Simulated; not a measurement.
**MgBr2 (model structure): convergence and level of theory in optics**

Aim: to see which settings the spectrum of MgBr2 (model structure) depends on, and what each costs. The structure is a model built here, which may or may not match a known phase.

Main program and level: unnamed code; DFT, PBE, plane-wave PAW, default files, scalar-relativistic, independent-particle optical response without local fields.

In doubt: masses and optical values from hybrid runs of this build are listed as unsure, which bears on optical spectra.

## Step 1: The starting structure

The cell holds 3 atoms: 2 Br and 1 Mg. Its edges and angles: a = 3.802 Å, b = 3.802 Å, c = 30.118 Å, α = 90.0°, β = 90.0°, γ = 120.0°. All I replaced by Br in a single layer of MgI2. Vacuum lies along c. The height across the vacuum is the one that the program set for its solve, not the one typed.

## Step 2: Relaxation

Spectra hang on bond lengths, so the cell is first brought to its minimum.

This step: DFT, PBE, plane-wave PAW, default files, scalar-relativistic, relaxation.

input.yaml reads:

```yaml
crystal:
  lattice:
    - [3.80208115, 0.0, 0.0]
    - [-1.90104057, 3.29269886, 0.0]
    - [0.0, 0.0, 19.44]
  atoms:
    - { symbol: Br, position: [0.0, 0.0, 0.58125559] }
    - { symbol: Br, position: [0.66666667, 0.33333333, 0.41874441] }
    - { symbol: Mg, position: [0.33333333, 0.66666667, 0.5] }
  periodic: [true, true, false]
kpoints:
  mp_grid: { grid: [8, 8, 1] }
scf:
  occupations: { method: fermi_dirac, width: 0.05 }
hamiltonian:
  xc: pbe
  pseudopotentials: { kind: paw }
output:
  forces: true
  stress: true
relax:
  f_tol: 0.02
  max_steps: 50
  cell: {}
```

Launch:

```bash
$ dft run input.yaml --threads 4 --pin off --max-ram 8192MiB --backend cpu --events-out ev --progress --plain --runs-dir out
```

Numbers of over 12 decimals in the logs are rounded to 6 here.

What it wrote:

```text
[...]
F+E_penalty+E_count = -7494.68651295 eV   max|allowed force component| = 2.062e-3 eV/Å   (the final SCF, on the basis selected at the relaxed cell)
  cell:  # Å, volume = 392.9363 Å³
    - [3.881321, -2.946914735852809e-9, 0]
    - [-1.940661, 3.361323, 0]
    - [0, 0, 30.118435]
  atoms:
    - { symbol: Br, position: [-1.6100783345690293e-18, -8.050391667551699e-19, 0.372794] }
    - { symbol: Br, position: [0.666667, 0.333333, 0.272658] }
    - { symbol: Mg, position: [0.333333, 0.666667, 0.322726] }
[key lines of the parts left out:]
SCF converged after 6 iterations
Free energy (F): -7494.686513 eV
Fermi energy:    -4.992889 eV
P = ½ c Tr σ = 0.0052 N/m
```

Run time: 4.7 s. Hardware: 4 threads of Intel Xeon Platinum 8559C (Emerald Rapids), shared host; peak memory 0.64 GiB; 16 s of CPU time.

With the open boundary the program solves in a cell lengthened to 30.1 Å along the normal; volumes below are of that cell.

Step by step:

```csv
step,energy less that of the first step (eV),largest force component (eV/Å),volume (Å³)
1,0.0000,0.2526,377.06
2,-0.0089,0.3206,389.44
3,-0.0245,0.0413,387.46
4,-0.0259,0.0106,389.73
5,-0.0266,0.0020,392.94
6*,-0.0267,0.0021,392.94
```

Relaxation steps marked * repeat the geometry before them on a plane-wave basis chosen anew for their cell, so energy and pressure can jump there.

Forces are held to the 12 operations that the run works with; a distortion that breaks them can't arise in this run.

| cell as run | before | after | change |
| --- | --- | --- | --- |
| a (Å) | 3.802 | 3.881 | +2.1 % |
| b (Å) | 3.802 | 3.881 | +2.1 % |

The atoms that moved most (Å, along periodic axes as changes of fractional coordinates times the final cell, across vacuum about the mean position):

```csv
atom,dx,dy,dz,length
Br2,0.000,0.000,0.072,0.072
Br1,0.000,0.000,-0.072,0.072
```

The relaxed structure:

```cif
data_structure
_symmetry_space_group_name_H-M 'P 1'
_symmetry_Int_Tables_number 1
_cell_length_a 3.8813
_cell_length_b 3.8813
_cell_length_c 30.1184
_cell_angle_alpha 90.000
_cell_angle_beta 90.000
_cell_angle_gamma 120.000
_cell_volume 392.94
loop_
_atom_site_label
_atom_site_type_symbol
_atom_site_fract_x
_atom_site_fract_y
_atom_site_fract_z
_atom_site_occupancy
Br1 Br 0.00000 0.00000 0.37279 1
Br2 Br 0.66667 0.33333 0.27266 1
Mg3 Mg 0.33333 0.66667 0.32273 1
```

The relaxation ends with a largest force component of 0.0021 eV/Å.

## Step 3: Spectrum

With the density converged, the vertical transitions are summed over the zone.

This step: DFT, PBE, plane-wave PAW, default files, scalar-relativistic, independent-particle optical response without local fields.

input.yaml reads:

```yaml
crystal:
  lattice:
    - [3.8813211263, -2.9e-09, 0.0]
    - [-1.9406605606, 3.3613226971, 0.0]
    - [0.0, 0.0, 18.02]
  atoms:
    - { symbol: Br, position: [0.0, 0.0, 0.5836837474] }
    - { symbol: Br, position: [0.6666666667, 0.3333333333, 0.4163162526] }
    - { symbol: Mg, position: [0.3333333333, 0.6666666667, 0.5] }
kpoints:
  mp_grid: { grid: [8, 8, 1] }
scf:
  occupations: { method: fixed }
hamiltonian:
  xc: pbe
  pseudopotentials: { kind: paw }
output:
  optics:
    e_range: [0, 12]
    de: 0.05
    sigma: 0.15
    nscf_kmesh: { grid: [15, 15, 1] }
    bands: { spectra_wanted_up_to: 12 }
```

What it wrote:

```text
[...]
Crystal: 3 atoms, lattice volume = 235.096 Å³
Basis set: ecut = 420 eV, 4645 PW (Γ)
Bands: 16, of which v1, the nominal top of the filled ones, is band 12 counted from 1 (11 counted from 0)
[...]
k-points: 10 of 64
[...]
SCF 1 converged in 7 iterations: F = -7494.686547 eV  dr2 = 9.08e-12
[...]
SCF converged after 7 iterations
Free energy (F): -7494.686547 eV
[...]
Fermi energy:    -4.046526 eV
[...]
(head of the table of spectra)
# eps_inf(xx yy zz) = 1.990952 1.990952 1.897663
# eps_inf_bands = all
# eps_inf_summed_bands(xx yy zz) = 1.967480 1.967480 1.874498
# eps_inf_completed(xx yy zz) = 1.990952 1.990952 1.897663
# k_sum = mesh_cells
# eps2_relative_error = 0.0006
# eps_inf_relative_error = 0.0042
# f_sum_n_eff(xx yy zz) = 14.157927 14.157927 14.165090 of n_electrons = 24.000000
# f_sum_n_eff_momentum_only(xx yy zz) = 13.956836 13.956836 14.012076
# n_bands = 41
# n_bands_set_by = photon_energy
# valid_up_to_ev = 17.284530
# evaluated_top_ev = 94.900000
# all_electron_strengths = true
# band_completion = completed
# lanczos_steps = 9
# wanted_up_to_ev = 12.000000
# change_inside_cells = 0.0008 (estimated)
```

Elapsed: 8.2 s, on 4 threads; peak memory 1.1 GiB; 30 s of CPU time.

Numbers from this step:

- static polarisability along x: 1.421 Å
- onset (0.5 % absorbance, or the direct gap if higher): 4.767 eV
- strongest absorbance peak: 9.901 eV
- peak absorbance: 18.83 %
- least direct gap on the mesh: 4.767 eV
- bands summed: 41
- spectra valid up to: 17.28 eV
- program's estimate of the k-sum error in Im epsilon: 0.06 %
- electrons in the f-sum: 14.16

Table of absorbance of the free sheet, E ∥ x or y by photon energy; read off at these points:

```csv
photon energy (eV),"absorbance of the free sheet, E ∥ x or y (%)"
4.250,0
4.500,0.0147
4.750,1.11
5.000,2.40
5.250,2.34
5.500,2.35
5.750,2.42
6.000,2.89
6.250,3.99
6.500,9.43
6.750,14.9
7.000,15.4
7.200,17.7
7.250,17.4
7.500,13.5
7.750,10.7
8.000,12.6
8.100,13.2
8.250,11.9
8.500,14.5
8.600,15.9
8.750,14.1
9.000,15.0
9.150,16.4
9.250,15.5
9.500,14.0
9.750,17.8
9.900,18.8
10.000,18.2
10.250,13.9
10.500,9.83
10.750,7.65
11.000,6.72
11.250,6.16
11.500,6.92
11.750,7.22
12.000,6.88
```

The most distinct maxima of the absorbance of the free sheet, E ∥ x or y lie at 7.20, 8.60, 9.15 and 9.90 eV, the highest at 9.9 eV. 

## Step 4: PBE on a coarse mesh, 7×7×1

To tell the functional's effect from that of the sum over k, the base functional is repeated as a sum at the points of a coarse mesh.

input.yaml, the sections that differ from step 3:

```yaml
kpoints:
  mp_grid: { grid: [5, 5, 1] }
scf:
  occupations: { method: fixed }
  n_extra_bands: 16
output:
  optics:
    e_range: [0, 12]
    de: 0.05
    sigma: 0.15
    nscf_kmesh: { grid: [7, 7, 1] }
    kdotp_interpolation: "off"
    bands: scf
# crystal, hamiltonian: as in step 3
```

What it wrote:

```text
[...]
Crystal: 3 atoms, lattice volume = 235.096 Å³
Basis set: ecut = 420 eV, 4645 PW (Γ)
Bands: 28, of which v1, the nominal top of the filled ones, is band 12 counted from 1 (11 counted from 0)
[...]
k-points: 5 of 25
[...]
SCF 1 converged in 8 iterations: F = -7494.684592 eV  dr2 = 3.63e-13
[...]
SCF converged after 8 iterations
Free energy (F): -7494.684592 eV
[...]
Fermi energy:    -4.045318 eV
[...]
(head of the table of spectra)
# eps_inf(xx yy zz) = 1.935195 1.935195 1.833698
# eps_inf_bands = summed_by_request
# eps_inf_summed_bands(xx yy zz) = 1.935195 1.935195 1.833698
# k_sum = mesh_points (output.optics.kdotp_interpolation: off)
# eps_inf_relative_error = 0.0171
# f_sum_n_eff(xx yy zz) = 12.249426 12.249426 12.015956 of n_electrons = 24.000000
# f_sum_n_eff_momentum_only(xx yy zz) = 12.109611 12.109611 11.913359
# n_bands = 28
# valid_up_to_ev = 13.011588
# evaluated_top_ev = 89.500000
# all_electron_strengths = true
```

It took 1.6 s on 4 threads; peak memory 0.47 GiB.

This step gave:

* static polarisability along x: 1.341 Å
* least direct gap on the mesh: 4.766 eV
* bands summed: 28
* spectra valid up to: 13.01 eV
* electrons in the f-sum: 12.25

The sum runs over mesh points 0.27 Å⁻¹ apart with no interpolation, so peaks are partly noise of the mesh and static values carry its error.

The absorbance of the free sheet has structure finer than the step of the table below, so its rows give means over 0.25 eV, whole bins alone (the curve runs from 0 to 12 eV). Peaks (eV: height): base run 7.200: 17.7, 8.600: 15.9, 9.150: 16.4, 9.900: 18.8; PBE on a coarse mesh, 7×7×1 4.750: 3.03, 5.500: 5.67, 7.150: 19.9, 7.950: 17.4, 8.500: 19.3, 9.350: 19.8, 9.900: 19.9.

The runs together. Table of absorbance of the free sheet by photon energy; means over each step:

```csv
photon energy (eV),base run (%),"PBE on a coarse mesh, 7×7×1 (%)"
4.25,5.1e-5,6.1e-4
4.50,0.0531,0.325
4.75,1.14,2.41
5.00,2.34,0.566
5.25,2.35,0.917
5.50,2.35,4.52
5.75,2.44,1.86
6.00,2.92,3.24
6.25,4.21,4.20
6.50,9.41,12.1
6.75,14.6,12.5
7.00,15.7,15.8
7.25,16.9,15.0
7.50,13.5,10.5
7.75,11.0,12.7
8.00,12.4,14.7
8.25,12.1,10.3
8.50,14.2,18.1
8.75,14.4,12.6
9.00,15.0,12.0
9.25,15.4,17.4
9.50,14.3,15.5
9.75,17.5,17.2
10.00,17.9,17.4
10.25,13.9,11.9
10.50,9.93,9.83
10.75,7.71,9.22
11.00,6.73,6.86
11.25,6.24,5.29
11.50,6.88,5.40
11.75,7.22,7.47
```

The static polarisability goes from 1.42 to 1.34 Å and the least direct gap stays at 4.77 eV, in 19 % of the base run's time.

## Step 5: Hybrid HSE06

A hybrid functional mixes in exact exchange, which opens the gap towards quasiparticle values at a higher cost.

This step: DFT, HSE06, plane-wave PAW, default files, scalar-relativistic, independent-particle optical response without local fields.

Changes to input.yaml since step 4:

```diff
@@ -15,3 +15,3 @@
 hamiltonian:
-  xc: pbe
+  xc: hse06
   pseudopotentials: { kind: paw }
@@ -22,4 +22,3 @@
     sigma: 0.15
-    nscf_kmesh: { grid: [7, 7, 1] }
-    kdotp_interpolation: "off"
+    nscf_kmesh: { grid: [9, 9, 1] }
     bands: scf
```

What it wrote:

```text
[...]
Crystal: 3 atoms, lattice volume = 235.096 Å³
Basis set: ecut = 420 eV, 4645 PW (Γ)
Bands: 28, of which v1, the nominal top of the filled ones, is band 12 counted from 1 (11 counted from 0)
[...]
k-points: 5 of 25
[...]
SCF 4 converged in 3 iterations: F = -7498.960396 eV  dr2 = 7.47e-12
[...]
Free energy (F): -7498.960396 eV
[...]
Fermi energy:    -4.877836 eV
[...]
(head of the table of spectra)
# eps_inf(xx yy zz) = 1.753862 1.753862 1.683762
# eps_inf_bands = summed_by_request
# eps_inf_summed_bands(xx yy zz) = 1.753862 1.753862 1.683762
# k_sum = mesh_points (a hybrid's exchange is known at the k-points alone)
# f_sum_n_eff(xx yy zz) = 13.376853 13.376853 13.077924 of n_electrons = 24.000000
# f_sum_n_eff_momentum_only(xx yy zz) = 10.539454 10.539454 10.354834
# n_bands = 28
# valid_up_to_ev = 11.220920
# loss_band_truncation_warned_of = loss_summed_bands_xx loss_summed_bands_yy loss_summed_bands_zz
# evaluated_top_ev = 95.650000
# all_electron_strengths = true
```

The job ended after 2.7 min (4 threads; peak memory 1.8 GiB).

Read-outs, printed or worked out from the files:

| Item | Value |
| --- | --- |
| static polarisability along x | 1.081 Å |
| least direct gap on the mesh | 5.978 eV |
| spectra valid up to | 11.22 eV |
| electrons in the f-sum | 13.38 |

The sum runs over mesh points 0.21 Å⁻¹ apart with no interpolation, so peaks are partly noise of the mesh and static values carry its error.

The runs together. Absorbance of the free sheet against photon energy; read off at these points:

| photon energy (eV) | yardstick (%) | hybrid HSE06 (%) |
| --- | --- | --- |
| 4.00 | 0 | 0 |
| 4.50 | 0.128 | 0 |
| 5.00 | 0.295 | 0 |
| 5.50 | 5.67 | 7.0e-5 |
| 6.00 | 3.69 | 1.84 |
| 6.50 | 13.2 | 3.96 |
| 7.00 | 15.4 | 0.978 |
| 7.15 | 19.9 | 2.31 |
| 7.50 | 10.2 | 3.69 |
| 8.00 | 16.6 | 14.6 |
| 8.35 | 14.6 | 19.2 |
| 8.50 | 19.3 | 16.9 |
| 9.00 | 11.9 | 15.9 |
| 9.35 | 19.8 | 8.15 |
| 9.50 | 14.4 | 14.6 |
| 9.90 | 19.9 | 14.6 |
| 10.00 | 17.8 | 15.7 |
| 10.50 | 9.75 | 18.2 |
| 11.00 | 6.52 | 16.0 |
| 11.50 | 5.27 | - |
| 12.00 | 8.84 | - |

Against “PBE on a coarse mesh, 7×7×1”: The static polarisability goes from 1.34 to 1.08 Å and the least direct gap goes from 4.77 to 5.98 eV, at 103 times that run's time.

## Step 6: Scissors of 1 eV

The gap is opened by hand; the transitions move up and the static response falls.

This step: DFT, PBE, plane-wave PAW, default files, scalar-relativistic, independent-particle optical response without local fields.

Changes to input.yaml since step 5:

```diff
@@ -10,8 +10,7 @@
 kpoints:
-  mp_grid: { grid: [5, 5, 1] }
+  mp_grid: { grid: [8, 8, 1] }
 scf:
   occupations: { method: fixed }
-  n_extra_bands: 16
 hamiltonian:
-  xc: hse06
+  xc: pbe
   pseudopotentials: { kind: paw }
@@ -22,3 +21,4 @@
     sigma: 0.15
-    nscf_kmesh: { grid: [9, 9, 1] }
-    bands: scf
+    scissors: 1.0
+    nscf_kmesh: { grid: [15, 15, 1] }
+    bands: { spectra_wanted_up_to: 12 }
```

What it wrote:

```text
[...]
Crystal: 3 atoms, lattice volume = 235.096 Å³
Basis set: ecut = 420 eV, 4645 PW (Γ)
Bands: 16, of which v1, the nominal top of the filled ones, is band 12 counted from 1 (11 counted from 0)
[...]
k-points: 10 of 64
[...]
SCF 1 converged in 7 iterations: F = -7494.686547 eV  dr2 = 9.08e-12
[...]
SCF converged after 7 iterations
Free energy (F): -7494.686547 eV
[...]
Fermi energy:    -4.046526 eV
[...]
(head of the table of spectra)
# eps_inf(xx yy zz) = 1.884792 1.884792 1.807031
# eps_inf_bands = all
# eps_inf_summed_bands(xx yy zz) = 1.854201 1.854201 1.778954
# eps_inf_completed(xx yy zz) = 1.884792 1.884792 1.807031
# k_sum = mesh_cells
# eps2_relative_error = 0.0006
# eps_inf_relative_error = 0.0046
# f_sum_n_eff(xx yy zz) = 13.577278 13.577278 13.731527 of n_electrons = 24.000000
# f_sum_n_eff_momentum_only(xx yy zz) = 13.407135 13.407135 13.608243
# n_bands = 37
# n_bands_set_by = photon_energy
# valid_up_to_ev = 16.547475
# evaluated_top_ev = 94.900000
# all_electron_strengths = true
# band_completion = completed
# lanczos_steps = 10
# wanted_up_to_ev = 12.000000
# change_inside_cells = 0.0017 (estimated)
```

Run time: 7.8 s. Hardware: 4 threads; peak memory 0.99 GiB.

Read-outs, printed or worked out from the files:

* static polarisability along x: 1.269 Å
* onset (0.5 % absorbance, or the direct gap if higher): 5.767 eV
* strongest absorbance peak: 10.90 eV
* peak absorbance: 20.29 %
* least direct gap on the mesh: 5.767 eV
* bands summed: 37
* spectra valid up to: 16.55 eV
* electrons in the f-sum: 13.58

The runs together. Table of absorbance of the free sheet by photon energy; read off at these points:

```csv
photon energy (eV),base run (%),scissors of 1 eV (%)
4.00,0,0
4.50,0.0147,0
5.00,2.40,0
5.50,2.35,0.0180
6.00,2.89,2.86
6.50,9.43,2.77
7.00,15.4,3.35
7.20,17.7,4.24
7.50,13.5,10.7
8.00,12.6,17.2
8.10,13.2,18.7
8.20,12.4,19.6
8.50,14.5,15.0
8.60,15.9,13.3
9.00,15.0,13.9
9.15,16.4,14.2
9.50,14.0,15.9
9.90,18.8,15.1
10.00,18.2,16.4
10.50,9.83,15.2
10.90,6.92,20.3
11.00,6.72,19.6
11.50,6.92,10.6
12.00,6.88,7.28
```

The static polarisability goes from 1.42 to 1.27 Å, the least direct gap goes from 4.77 to 5.77 eV, the onset goes from 4.77 to 5.77 eV and the strongest peak goes from 9.90 to 10.9 eV, at about the same cost.

[end of part 1 of 2]

[Logs are printed without paths, hosts, clocks, repeated set-up lines and the standing remarks that a program may print on its own settings, such as how far it seeks lower states.]

[Hosts, paths, dates, database ids (printed as entryN), source tags and the programs' standing remarks are cut or masked in the printed files.]
